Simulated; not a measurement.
## Sn2SeS (model structure): what the settings do to the optical spectrum

Aim: to see which settings the spectrum of Sn2SeS (model structure) depends on, and what each costs. The structure is a model built here, which may or may not match a known phase.

Method: DFT, PBE, plane-wave PAW, default files, scalar-relativistic, independent-particle optical response without local fields.

**1. Starting point**

The cell holds 4 atoms: 2 Sn, 1 Se and 1 S. Cell: a = 4.454 Å, b = 4.097 Å, c = 29.813 Å, α = 90.0°, β = 90.0°, γ = 90.0°. The S of the upper face replaced by Se in a single layer of SnS. Vacuum lies along c. The height across the vacuum is the one that the program set for its solve, not the one typed.

**2. Relaxation**

Spectra hang on bond lengths, so the cell is first brought to its minimum.

This step: DFT, PBE, plane-wave PAW, default files, scalar-relativistic, relaxation.

input.yaml reads:

```yaml
crystal:
  lattice:
    - [4.45389549, 0.0, 0.0]
    - [0.0, 4.09729611, 0.0]
    - [0.0, 0.0, 18.92544]
  atoms:
    - { symbol: Sn, position: [0.0, 0.0, 0.57942667] }
    - { symbol: Sn, position: [0.5, 0.5, 0.42057333] }
    - { symbol: Se, position: [0.5991, 0.5, 0.56130328] }
    - { symbol: S, position: [0.0991, 0.0, 0.43869672] }
  periodic: [true, true, false]
kpoints:
  mp_grid: { grid: [6, 7, 1] }
scf:
  occupations: { method: fermi_dirac, width: 0.05 }
hamiltonian:
  xc: pbe
  pseudopotentials: { kind: paw }
output:
  forces: true
  stress: true
relax:
  f_tol: 0.02
  max_steps: 50
  cell: {}
```

Launch:

```
$ dft run input.yaml --threads 4 --pin off --max-ram 8192MiB --backend cpu --events-out ev --progress --plain --runs-dir out
```

Numbers of over 12 decimals in the logs are rounded to 6 here.

What it wrote:

```text
[...]
F+E_penalty+E_count = -18421.15251287 eV   max|allowed force component| = 9.187e-3 eV/Å   (the final SCF, on the basis selected at the relaxed cell)
  cell:  # Å, volume = 550.2269 Å³
    - [4.413349, 0.0, 0]
    - [0.0, 4.181881, 0.0]
    - [0, 0.0, 29.812739]
  atoms:
    - { symbol: Sn, position: [0.029911, 0.0, 0.363352] }
    - { symbol: Sn, position: [0.493080, 0.500000, 0.269510] }
    - { symbol: Se, position: [0.584101, 0.500000, 0.359898] }
    - { symbol: S, position: [0.091108, 0.0, 0.276861] }
[key lines of the parts left out:]
SCF converged after 8 iterations
Free energy (F): -18421.152513 eV
Fermi energy:    -3.962986 eV
P = ½ c Tr σ = -0.0359 N/m
```

It took 38 s on 4 threads of Intel Xeon Platinum 8488C (Sapphire Rapids), shared host; peak memory 0.96 GiB.

With the open boundary the program solves in a cell lengthened to 29.8 Å along the normal; volumes below are of that cell.

Step by step:

```csv
step,energy less that of the first step (eV),largest force component (eV/Å),volume (Å³)
1,0.0000,0.5084,544.05
2,-0.0481,0.3326,548.59
3,-0.0653,0.1392,550.95
4,-0.0723,0.0417,551.16
5,-0.0734,0.0205,550.83
6,-0.0743,0.0175,551.07
7,-0.0746,0.0134,550.96
8,-0.0749,0.0093,550.23
9*,-0.0751,0.0092,550.23
```

Relaxation steps marked * repeat the geometry before them on a plane-wave basis chosen anew for their cell, so energy and pressure can jump there.

Forces are held to the 2 operations that the run works with; a distortion that breaks them can't arise in this run.

```
cell as run  before  after  change
      a (Å)   4.454  4.413  -0.9 %
      b (Å)   4.097  4.182  +2.1 %
```

The atoms that moved most (Å, along periodic axes as changes of fractional coordinates times the final cell, across vacuum about the mean position):

```
atom      dx     dy      dz  length
 Sn1   0.132  0.000  -0.133   0.188
 Se3  -0.066  0.000   0.107   0.126
 Sn2  -0.031  0.000   0.075   0.081
  S4  -0.035  0.000  -0.049   0.060
```

Final coordinates:

```xyz
4
Lattice="4.4133 0.0000 0.0000 0.0000 4.1819 0.0000 0.0000 0.0000 29.8127" Properties=species:S:1:pos:R:3
Sn    0.1320    0.0000   10.8325
Sn    2.1761    2.0909    8.0348
Se    2.5778    2.0909   10.7296
S     0.4021    0.0000    8.2540
```

The relaxation ends with a largest force component of 0.0092 eV/Å.

**3. Spectrum**

The spectrum is a sum over vertical transitions between filled and empty bands at the fixed density, so many empty bands are needed.

This step: DFT, PBE, plane-wave PAW, default files, scalar-relativistic, independent-particle optical response without local fields.

input.yaml reads:

```yaml
crystal:
  lattice:
    - [4.4133488213, 0.0, 0.0]
    - [0.0, 4.1818810384, 0.0]
    - [0.0, 0.0, 29.8127387099]
  atoms:
    - { symbol: Sn, position: [0.0299105333, 0.0, 0.3633517484] }
    - { symbol: Sn, position: [0.4930804, 0.5, 0.2695098318] }
    - { symbol: Se, position: [0.5841014977, 0.5, 0.3598982699] }
    - { symbol: S, position: [0.0911075691, 0.0, 0.276861179] }
  periodic: [true, true, false]
kpoints:
  mp_grid: { grid: [6, 7, 1] }
scf:
  occupations: { method: fixed }
hamiltonian:
  xc: pbe
  pseudopotentials: { kind: paw }
output:
  optics:
    e_range: [0, 10]
    de: 0.05
    sigma: 0.1
    nscf_kmesh: { grid: [12, 12, 1] }
    bands: { spectra_wanted_up_to: 10 }
```

What it wrote:

```text
[...]
Crystal: 4 atoms, lattice volume = 550.227 Å³
Basis set: ecut = 420 eV, 10709 PW (Γ)
Bands: 30, of which v1, the nominal top of the filled ones, is band 25 counted from 1 (24 counted from 0)
[...]
k-points: 16 of 42 (time reversal used)
[...]
SCF 1 converged in 14 iterations: F = -18421.152549 eV  dr2 = 1.15e-13
[...]
SCF converged after 14 iterations
Free energy (F): -18421.152549 eV
[...]
Fermi energy:    -4.609574 eV
[...]
(head of the table of spectra)
# eps_inf(xx yy zz) = 4.322181 4.345212 2.354709
# eps_inf_bands = all
# eps_inf_summed_bands(xx yy zz) = 4.294188 4.317216 2.327577
# eps_inf_completed(xx yy zz) = 4.322181 4.345212 2.354709
# k_sum = mesh_cells
# eps2_relative_error = 0.0008
# eps_inf_relative_error = 0.0039
# f_sum_n_eff(xx yy zz) = 20.935076 20.951050 21.063240 of n_electrons = 50.000000
# f_sum_n_eff_momentum_only(xx yy zz) = 19.987446 19.985895 20.081858
# n_bands = 76
# n_bands_set_by = photon_energy
# valid_up_to_ev = 14.718543
# evaluated_top_ev = 63.250000
# all_electron_strengths = true
# band_completion = completed
# lanczos_steps = 8
# wanted_up_to_ev = 10.000000
# change_inside_cells = 0.0005 (estimated)
```

Wall time 1.7 min (4 threads); peak memory 2.6 GiB.

This step gave:

* static polarisability along x: 7.882 Å
* onset (0.5 % absorbance, or the direct gap if higher): 1.259 eV
* strongest absorbance peak: 2.206 eV
* peak absorbance: 24.60 %
* least direct gap on the mesh: 1.259 eV
* bands summed: 76
* spectra valid up to: 14.72 eV
* program's estimate of the k-sum error in Im epsilon: 0.08 %
* electrons in the f-sum: 20.94

The absorbance of the free sheet has structure finer than the step of the table below, so its rows give means over 0.25 eV, whole bins alone (the curve runs from 0 to 10 eV). Peaks (eV: height): E ∥ x 2.200: 24.6, 2.900: 19.2, 3.550: 16.7, 8.000: 9.81; E ∥ y 2.200: 22.3, 2.900: 19.4, 3.550: 16.7, 7.900: 10.4.

The absorbance of the free sheet by photon energy; means over each step:

```csv
photon energy (eV),E ∥ x (%),E ∥ y (%)
0.75,0,0
1.00,0.0300,9.3e-4
1.25,2.18,0.423
1.50,3.66,4.87
1.75,3.40,6.23
2.00,11.3,9.92
2.25,22.0,20.4
2.50,16.9,17.6
2.75,14.4,16.5
3.00,17.3,16.7
3.25,12.5,12.0
3.50,15.1,15.4
3.75,12.7,14.1
4.00,10.7,11.6
4.25,10.7,11.0
4.50,9.42,9.35
4.75,8.20,8.79
5.00,8.18,9.11
5.25,7.58,8.15
5.50,6.64,7.48
5.75,6.63,7.73
6.00,6.76,8.62
6.25,7.55,7.85
6.50,7.43,8.64
6.75,7.71,8.26
7.00,6.95,6.43
7.25,6.65,5.78
7.50,6.95,6.22
7.75,6.00,6.94
8.00,9.18,9.04
8.25,7.73,7.26
8.50,7.41,7.35
8.75,7.75,7.67
9.00,7.03,6.09
9.25,6.14,5.50
9.50,5.84,4.88
9.75,5.00,4.30
```

**4. Another setting tried**

In this try the input is made faulty on purpose, to show what that does.

input.yaml: that of step 3 with these lines changed.

```diff
@@ -15,2 +15,3 @@
   occupations: { method: fixed }
+  max_iter: 60
 hamiltonian:
@@ -25 +26,2 @@
     bands: { spectra_wanted_up_to: 10 }
+    NEDOS: true
```

What it wrote:

```text
Error: YAML parse error: error: line 27 column 5: unknown field `NEDOS`, expected one of e_range, de, sigma, scheme, scissors, drude_damping, nscf_kmesh, kdotp_interpolation, bands, direct_gap_floor, off_mesh_gap_check, smearing_carriers
  --> <input>:27:5
   |
25 |     nscf_kmesh: { grid: [12, 12, 1] }
26 |     bands: { spectra_wanted_up_to: 10 }
27 |     NEDOS: true
   |     ^ unknown field `NEDOS`, expected one of e_range, de, sigma, scheme, scissors, drude_damping, nscf_kmesh, kdotp_interpolation, bands, direct_gap_floor, off_mesh_gap_check, smearing_carriers
```

Run time: 0.02 s. Hardware: 4 threads; peak memory 0.031 GiB.

The run ended with an error.

The program's message: “Error: YAML parse error: error: line 27 column 5: unknown field `NEDOS`, expected one of e_range, de, sigma, scheme, scissors, drude_damping, nscf_kmesh, kdotp_interpolation, bands, direct_gap_floor, …”

The change that led to it: output.optics.NEDOS = true.

The cure is to go back to the base run's input.

**5. Sum at the mesh points, 11×11×1**

How good is the plain sum over mesh points?

input.yaml: that of step 4 with these lines changed.

```diff
@@ -15,3 +15,2 @@
   occupations: { method: fixed }
-  max_iter: 60
 hamiltonian:
@@ -24,4 +23,4 @@
     sigma: 0.1
-    nscf_kmesh: { grid: [12, 12, 1] }
+    nscf_kmesh: { grid: [11, 11, 1] }
+    kdotp_interpolation: "off"
     bands: { spectra_wanted_up_to: 10 }
-    NEDOS: true
```

What it wrote:

```text
[...]
Crystal: 4 atoms, lattice volume = 550.227 Å³
Basis set: ecut = 420 eV, 10709 PW (Γ)
Bands: 30, of which v1, the nominal top of the filled ones, is band 25 counted from 1 (24 counted from 0)
[...]
k-points: 16 of 42 (time reversal used)
[...]
SCF 1 converged in 14 iterations: F = -18421.152549 eV  dr2 = 1.15e-13
[...]
SCF converged after 14 iterations
Free energy (F): -18421.152549 eV
[...]
Fermi energy:    -4.609574 eV
[...]
(head of the table of spectra)
# eps_inf(xx yy zz) = 4.294892 4.312660 2.354555
# eps_inf_bands = all
# eps_inf_summed_bands(xx yy zz) = 4.266966 4.284765 2.327452
# eps_inf_completed(xx yy zz) = 4.294892 4.312660 2.354555
# k_sum = mesh_points (output.optics.kdotp_interpolation: off)
# eps_inf_relative_error = 0.0104
# f_sum_n_eff(xx yy zz) = 20.924746 20.934433 21.062445 of n_electrons = 50.000000
# f_sum_n_eff_momentum_only(xx yy zz) = 19.977265 19.973058 20.080519
# n_bands = 76
# n_bands_set_by = photon_energy
# valid_up_to_ev = 14.718543
# evaluated_top_ev = 63.150000
# all_electron_strengths = true
# band_completion = completed
# lanczos_steps = 9
# wanted_up_to_ev = 10.000000
```

It took 55 s on 4 threads; peak memory 2.1 GiB.

Numbers from this step:

```
static polarisability along x : 7.817 Å
least direct gap on the mesh  : 1.415 eV
electrons in the f-sum        : 20.92
```

The sum runs over mesh points 0.14 Å⁻¹ apart with no interpolation, so peaks are partly noise of the mesh and static values carry its error.

The absorbance of the free sheet, E ∥ x has structure finer than the step of the table below, so its rows give means over 0.5 eV, whole bins alone (the curve runs from 0 to 10 eV). Peaks (eV: height): base run 2.20: 24.6, 2.90: 19.2, 3.55: 16.7, 8.00: 9.81; sum at the mesh points, 11×11×1 2.25: 25.3, 2.90: 18.3, 3.60: 19.1, 4.00: 13.9, 4.65: 12.1, 5.10: 9.94, 7.95: 9.69.

The runs together, line E ∥ x. The absorbance of the free sheet, E ∥ x by photon energy; means over each step:

```csv
photon energy (eV),base run (%),"sum at the mesh points, 11×11×1 (%)"
0.5,0,0
1.0,0.261,0.0269
1.5,3.39,2.81
2.0,12.4,13.1
2.5,16.9,17.2
3.0,15.9,13.8
3.5,14.0,16.3
4.0,11.0,10.0
4.5,9.52,9.16
5.0,8.06,8.38
5.5,6.76,6.45
6.0,6.95,6.87
6.5,7.60,7.76
7.0,6.81,6.43
7.5,6.67,6.88
8.0,8.26,8.38
8.5,7.47,7.41
9.0,7.04,6.96
9.5,5.69,5.81
```

The static polarisability goes from 7.88 to 7.82 Å and the least direct gap goes from 1.26 to 1.41 eV, in 53 % of the base run's time.

**6. Spin-orbit coupling**

Spin-orbit coupling splits p, d and f bands, most on heavy atoms, and doubles the states to solve for.

This step: DFT, PBE, plane-wave PAW, default files, with spin-orbit coupling, independent-particle optical response without local fields.

input.yaml: that of step 5 with these lines changed.

```diff
@@ -17,3 +17,6 @@
   xc: pbe
-  pseudopotentials: { kind: paw }
+  pseudopotentials: { kind: paw_fr }
+magnetization:
+  noncollinear: true
+  spin_orbit: true
 output:
@@ -23,4 +26,3 @@
     sigma: 0.1
-    nscf_kmesh: { grid: [11, 11, 1] }
-    kdotp_interpolation: "off"
+    nscf_kmesh: { grid: [12, 12, 1] }
     bands: { spectra_wanted_up_to: 10 }
```

What it wrote:

```text
[...]
Crystal: 4 atoms, lattice volume = 550.227 Å³
Basis set: ecut = 420 eV, 10709 PW (Γ)
Bands: 60, of which v1, the nominal top of the filled ones, is band 50 counted from 1 (49 counted from 0)
[...]
k-points: 16 of 42 (time reversal used)
[...]
SCF 1 converged in 15 iterations: F = -18425.589771 eV  dr2 = 6.58e-12
[...]
SCF converged after 15 iterations
Magnetization: |M| = 0.0000 μB,  M = (+0.0000, +0.0000, +0.0000) μB
[...]
Free energy (F): -18425.589771 eV
[...]
Fermi energy:    -4.615650 eV
[...]
(head of the table of spectra)
# eps_inf(xx yy zz) = 4.381367 4.416769 2.360543
# eps_inf_bands = all
# eps_inf_summed_bands(xx yy zz) = 4.353051 4.388447 2.333061
# eps_inf_completed(xx yy zz) = 4.381367 4.416769 2.360543
# k_sum = mesh_cells
# eps2_relative_error = 0.0007
# eps_inf_relative_error = 0.0039
# f_sum_n_eff(xx yy zz) = 20.869028 20.883682 20.997282 of n_electrons = 50.000000
# f_sum_n_eff_momentum_only(xx yy zz) = 19.940488 19.939562 20.038949
# n_bands = 150
# n_bands_set_by = photon_energy
# valid_up_to_ev = 14.580542
# evaluated_top_ev = 63.800000
# all_electron_strengths = true
# band_completion = completed
# lanczos_steps = 8
# wanted_up_to_ev = 10.000000
# change_inside_cells = 0.0005 (estimated)
```

Wall time 23 min (4 threads); peak memory 6 GiB; 84 min of CPU time.

Numbers from this step:

```
static polarisability along x                         : 8.022 Å
onset (0.5 % absorbance, or the direct gap if higher) : 1.200 eV
strongest absorbance peak                             : 2.203 eV
peak absorbance                                       : 24.70 %
least direct gap on the mesh                          : 1.200 eV
bands summed                                          : 150
spectra valid up to                                   : 14.58 eV
program's estimate of the k-sum error in Im epsilon   : 0.07 %
electrons in the f-sum                                : 20.87
```

The absorbance of the free sheet, E ∥ x has structure finer than the step of the table below, so its rows give means over 0.25 eV, whole bins alone (the curve runs from 0 to 10 eV). Peaks (eV: height): base run 2.200: 24.6, 2.900: 19.2, 3.550: 16.7, 8.000: 9.81; spin-orbit coupling 2.200: 24.7, 2.950: 17.8, 3.500: 15.8, 8.000: 9.51.

The runs together, line E ∥ x. Absorbance of the free sheet, E ∥ x against photon energy; means over each step:

```csv
photon energy (eV),base run (%),spin-orbit coupling (%)
0.75,0,0
1.00,0.0300,0.123
1.25,2.18,2.69
1.50,3.66,3.65
1.75,3.40,3.86
2.00,11.3,12.6
2.25,22.0,22.0
2.50,16.9,15.6
2.75,14.4,14.5
3.00,17.3,16.6
3.25,12.5,12.7
3.50,15.1,14.7
3.75,12.7,12.5
4.00,10.7,11.1
4.25,10.7,10.3
4.50,9.42,9.46
4.75,8.20,8.22
5.00,8.18,8.05
5.25,7.58,7.50
5.50,6.64,6.63
5.75,6.63,6.50
6.00,6.76,6.92
6.25,7.55,7.53
6.50,7.43,7.50
6.75,7.71,7.57
7.00,6.95,7.02
7.25,6.65,6.73
7.50,6.95,7.03
7.75,6.00,6.35
8.00,9.18,8.92
8.25,7.73,7.67
8.50,7.41,7.52
8.75,7.75,7.69
9.00,7.03,6.90
9.25,6.14,6.21
9.50,5.84,5.82
9.75,5.00,5.07
```

The static polarisability goes from 7.88 to 8.02 Å, the least direct gap goes from 1.26 to 1.20 eV, the onset goes from 1.26 to 1.20 eV and the strongest peak hardly moves (2.206 to 2.203 eV), at 13 times the base run's time.

**7. Settings drawn wide**

The geometry of step 3 again, with the occupations and the smearing width changed.

A run with unusual but legal settings.

This step: DFT, PBE, plane-wave PAW, default files, scalar-relativistic, independent-particle optical response without local fields.

input.yaml: that of step 6 with these lines changed.

```diff
@@ -14,9 +14,6 @@
 scf:
-  occupations: { method: fixed }
+  occupations: { method: fermi_dirac, width: 0.05 }
 hamiltonian:
   xc: pbe
-  pseudopotentials: { kind: paw_fr }
-magnetization:
-  noncollinear: true
-  spin_orbit: true
+  pseudopotentials: { kind: paw }
 output:
```

What it wrote:

```text
[...]
Crystal: 4 atoms, lattice volume = 550.227 Å³
Basis set: ecut = 420 eV, 10709 PW (Γ)
Bands: 30, of which v1, the nominal top of the filled ones, is band 25 counted from 1 (24 counted from 0)
[...]
k-points: 16 of 42 (time reversal used)
[...]
SCF 1 converged in 13 iterations: F = -18421.152549 eV  dr2 = 2.35e-12
[...]
SCF converged after 13 iterations
Free energy (F): -18421.152549 eV
[...]
Fermi energy:    -3.962902 eV
[...]
(head of the table of spectra)
# eps_inf(xx yy zz) = 4.322089 4.345095 2.354807
# eps_inf_bands = all
# eps_inf_summed_bands(xx yy zz) = 4.297721 4.320651 2.330619
# eps_inf_completed(xx yy zz) = 4.322089 4.345095 2.354807
# k_sum = mesh_cells
# eps2_relative_error = 0.0007
# eps_inf_relative_error = 0.0039
# f_sum_n_eff(xx yy zz) = 21.844300 21.842818 21.900887 of n_electrons = 50.000000
# f_sum_n_eff_momentum_only(xx yy zz) = 20.618407 20.618435 20.622820
# n_bands = 90
# n_bands_set_by = photon_energy
# valid_up_to_ev = 16.459003
# evaluated_top_ev = 65.300000
# all_electron_strengths = true
# band_completion = completed
# lanczos_steps = 7
# wanted_up_to_ev = 10.000000
# change_inside_cells = 0.0003 (estimated)
```

Elapsed: 1.9 min, on 4 threads; peak memory 2.8 GiB.

Read-outs, printed or worked out from the files:

* static polarisability along x: 7.881 Å
* onset (0.5 % absorbance, or the direct gap if higher): 1.259 eV
* strongest absorbance peak: 2.206 eV
* peak absorbance: 24.59 %
* least direct gap on the mesh: 1.259 eV
* bands summed: 90
* spectra valid up to: 16.46 eV
* electrons in the f-sum: 21.84

(Part 1 of 2 ends here.)

[Logs are printed without paths, hosts, clocks, repeated set-up lines and the standing remarks that a program may print on its own settings, such as how far it seeks lower states.]

[Hosts, paths, dates, database ids (printed as entryN), source tags and the programs' standing remarks are cut or masked in the printed files.]
